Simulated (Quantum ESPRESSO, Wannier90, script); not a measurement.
# MnPd: do exchange couplings predict the energies of magnetic orders?, part 2 of 2

Aim: exchange couplings of MnPd from a Wannier model, and a test of them on the energies of other orders.

Quantum ESPRESSO, Wannier90 and TB2J; PBE, plane waves, collinear spins.

So far. Step 2 (Self-consistent run): The run ends ferromagnetic, in the typed pattern. Step 7 (Couplings by TB2J, mesh 7×7×7): A run on the coarser mesh 5×5×5 gave -7.39 meV for the first shell, so the couplings aren't converged in the mesh.

In doubt: a PseudoDojo file used here is known to give poor structures and forces, which bears on pressures, cells, forces and phonons.

### 8. Order with parallel moments +

Level of this step: PBE plane-wave DFT, collinear spins, PseudoDojo norm-conserving scalar-relativistic potentials (Quantum ESPRESSO).

Each order is converged on its own, with no rigid moments, to test what the couplings predict.

File order.in:

```
&control
  calculation = 'scf', prefix = 'w', outdir = './tmp', pseudo_dir = './pseudo'
/
&system
  ibrav = 0, nat = 2, ntyp = 2
  ecutwfc = 82
  occupations = 'smearing', smearing = 'mv', degauss = 0.009996
  nspin = 2
  starting_magnetization(1) = 0.350
/
&electrons
  conv_thr = 1e-07, mixing_beta = 0.25, mixing_mode = 'local-TF', electron_maxstep = 100
/
CELL_PARAMETERS angstrom
 3.11012508 0.00000000 0.00000000
 0.00000000 3.11012508 0.00000000
 0.00000000 0.00000000 3.11012508
ATOMIC_SPECIES
 Mn 1.0 Mn.upf
 Pd 1.0 Pd.upf
ATOMIC_POSITIONS crystal
 Mn 0.00000000 0.00000000 0.00000000
 Pd 0.50000000 0.50000000 0.50000000
K_POINTS automatic
 10 10 10 0 0 0
```

Command:

```console
$ OMP_NUM_THREADS=1 mpirun -n 4 pw.x -nk 4 -in order.in > order.out
```

Log:

```text
[excerpt: banner, timings and solver notes left out]
[banner, memory and clock lines left out]
     bravais-lattice index     =            0
     lattice parameter (alat)  =       5.8773  a.u.
     unit-cell volume          =     203.0160 (a.u.)^3
     number of atoms/cell      =            2
     number of atomic types    =            2
     number of electrons       =        33.00
[...]
xc contribution           =     -79.07209274 Ry
     ewald contribution        =    -338.71453751 Ry
     total magnetization       =     4.46 Bohr mag/cell
     absolute magnetization    =     4.54 Bohr mag/cell
     convergence has been achieved in  10 iterations
     XML data file, charge density, pseudopotentials, collected wavefunctions
                                        0.00s GPU  (     829 calls)
                                        0.00s GPU  (     829 calls)
[key lines of the parts left out:]
!    total energy              =    -488.85027451 Ry
the Fermi energy is    17.2741 ev
```

Run time: 21 s. Hardware: 4 MPI ranks of Arm Neoverse V1, shared host; 85 s of CPU time.

The typed signs were kept, and the largest moment is 3.98 μB.

### 9. Order antiferro q=(1/2,1/2,1/2) +−

The next order is run with the same settings on a mesh of roughly like spacing.

File order.in:

```
&control
  calculation = 'scf', prefix = 'w', outdir = './tmp', pseudo_dir = './pseudo'
/
&system
  ibrav = 0, nat = 4, ntyp = 3
  ecutwfc = 82
  occupations = 'smearing', smearing = 'mv', degauss = 0.009996
  nspin = 2
  starting_magnetization(1) = 0.350
  starting_magnetization(2) = -0.350
/
&electrons
  conv_thr = 1e-07, mixing_beta = 0.25, mixing_mode = 'local-TF', electron_maxstep = 100
/
CELL_PARAMETERS angstrom
 6.22025016 0.00000000 0.00000000
 3.11012508 3.11012508 0.00000000
 3.11012508 0.00000000 3.11012508
ATOMIC_SPECIES
 Mn1 1.0 Mn.upf
 Mn2 1.0 Mn.upf
 Pd 1.0 Pd.upf
ATOMIC_POSITIONS crystal
 Mn1 0.00000000 0.00000000 0.00000000
 Mn2 0.50000000 0.00000000 0.00000000
 Pd 0.75000000 0.50000000 0.50000000
 Pd 0.25000000 0.50000000 0.50000000
K_POINTS automatic
 10 10 10 0 0 0
```

Log:

```text
[excerpt: banner, timings and solver notes left out]
[banner, memory and clock lines left out]
     bravais-lattice index     =            0
     lattice parameter (alat)  =      11.7546  a.u.
     unit-cell volume          =     406.0319 (a.u.)^3
     number of atoms/cell      =            4
     number of atomic types    =            3
     number of electrons       =        66.00
[...]
xc contribution           =    -158.10513270 Ry
     ewald contribution        =    -677.42907503 Ry
     total magnetization       =    -0.00 Bohr mag/cell
     absolute magnetization    =     8.42 Bohr mag/cell
     convergence has been achieved in  12 iterations
     XML data file, charge density, pseudopotentials, collected wavefunctions
                                        0.00s GPU  (     974 calls)
                                        0.00s GPU  (     974 calls)
[key lines of the parts left out:]
!    total energy              =    -977.70717626 Ry
the Fermi energy is    17.3638 ev
```

The job ended after 2.2 min (4 MPI ranks; 9 min of CPU time).

The typed signs were kept, and the largest moment is 3.95 μB.

### 10. Order antiferro q=(0,0,1/2) +−

The next order is run with the same settings on a mesh of roughly like spacing.

This run holds the same structure in another cell (a 6.220 → 3.110 Å, b 4.398 → 3.110 Å, c 4.398 → 6.220 Å, α 60.0 → 90.0°, β 45.0 → 90.0°, γ 45.0 → 90.0°).

order.in, as its differences from that of step 9:

```diff
@@ -15,5 +15,5 @@
 CELL_PARAMETERS angstrom
- 6.22025016 0.00000000 0.00000000
- 3.11012508 3.11012508 0.00000000
- 3.11012508 0.00000000 3.11012508
+ 3.11012508 0.00000000 0.00000000
+ 0.00000000 3.11012508 0.00000000
+ 0.00000000 0.00000000 6.22025016
 ATOMIC_SPECIES
@@ -24,6 +24,6 @@
  Mn1 0.00000000 0.00000000 0.00000000
- Mn2 0.50000000 0.00000000 0.00000000
- Pd 0.75000000 0.50000000 0.50000000
- Pd 0.25000000 0.50000000 0.50000000
+ Mn2 0.00000000 0.00000000 0.50000000
+ Pd 0.50000000 0.50000000 0.25000000
+ Pd 0.50000000 0.50000000 0.75000000
 K_POINTS automatic
- 10 10 10 0 0 0
+ 10 10 5 0 0 0
```

Log:

```text
[excerpt: banner, timings and solver notes left out]
[banner, memory and clock lines left out]
     bravais-lattice index     =            0
     lattice parameter (alat)  =       5.8773  a.u.
     unit-cell volume          =     406.0319 (a.u.)^3
     number of atoms/cell      =            4
     number of atomic types    =            3
     number of electrons       =        66.00
[...]
xc contribution           =    -158.13544695 Ry
     ewald contribution        =    -677.42907503 Ry
     total magnetization       =     0.00 Bohr mag/cell
     absolute magnetization    =     8.49 Bohr mag/cell
     convergence has been achieved in  11 iterations
     XML data file, charge density, pseudopotentials, collected wavefunctions
                                        0.00s GPU  (    1071 calls)
                                        0.00s GPU  (    1071 calls)
[key lines of the parts left out:]
!    total energy              =    -977.70130014 Ry
the Fermi energy is    17.1946 ev
```

It took 1.9 min on 4 MPI ranks; 7.5 min of CPU time.

The typed signs were kept, and the largest moment is 3.95 μB.

### 11. The test

With E = −Σ J e·e over ordered pairs, the couplings give each order's energy by summing J times the product of the signs. Wavevectors q are fractions of the reciprocal vectors of the primitive cell. Both columns are counted from the first order, in meV a magnetic atom.

| order | largest moment (μB) | self-consistent | from the couplings |
| --- | --- | --- | --- |
| ferro + | 3.98 | 0.0 | 0.0 |
| antiferro q=(1/2,1/2,1/2) +− | 3.95 | -45.1 | -118.7 |
| antiferro q=(0,0,1/2) +− | 3.95 | -5.1 | -44.3 |

### 12. Summary of results

```json
{"energy of antiferro q=(1/2,1/2,1/2) +− above the first order": "-45.1 meV self-consistent, -118.7 meV from the couplings", "energy of antiferro q=(0,0,1/2) +− above the first order": "-5.1 meV self-consistent, -44.3 meV from the couplings"}
```

For antiferro q=(1/2,1/2,1/2) +− the couplings predict -118.7 meV and the self-consistent runs give -45.1 meV, a ratio of 2.63. For antiferro q=(0,0,1/2) +− the couplings predict -44.3 meV and the self-consistent runs give -5.1 meV, a ratio of 8.67. Of the orders run, antiferro q=(1/2,1/2,1/2) +− lies lowest. The couplings aren't converged in the mesh, so the ratios are rough. The couplings reach to 7.6 Å, describe small rotations about one state, and rest on the on-site splitting alone; TB2J also has known faults with misplaced Wannier centres. Other orders than these were not tried. The cell comes from a database of computed structures and need not be a phase that has been made.

[Logs and program files are shortened in this print: banners, set-up blocks, solver, clock and traceback lines can be left out without a mark of their own.]

[Logs are printed without paths, hosts, clocks, repeated set-up lines and the standing remarks that a program may print on its own settings, such as how far it seeks lower states.]

[Hosts, paths, dates, database ids (printed as entryN), source tags and the programs' standing remarks are cut or masked in the printed files.]

[Where a cell is said to come from a database of computed structures, the database is the Materials Project.]

[Lattice constants of own cells that a recipe calls measured were typed without a cited source.]

[This study's Quantum ESPRESSO runs used version 7.5.]
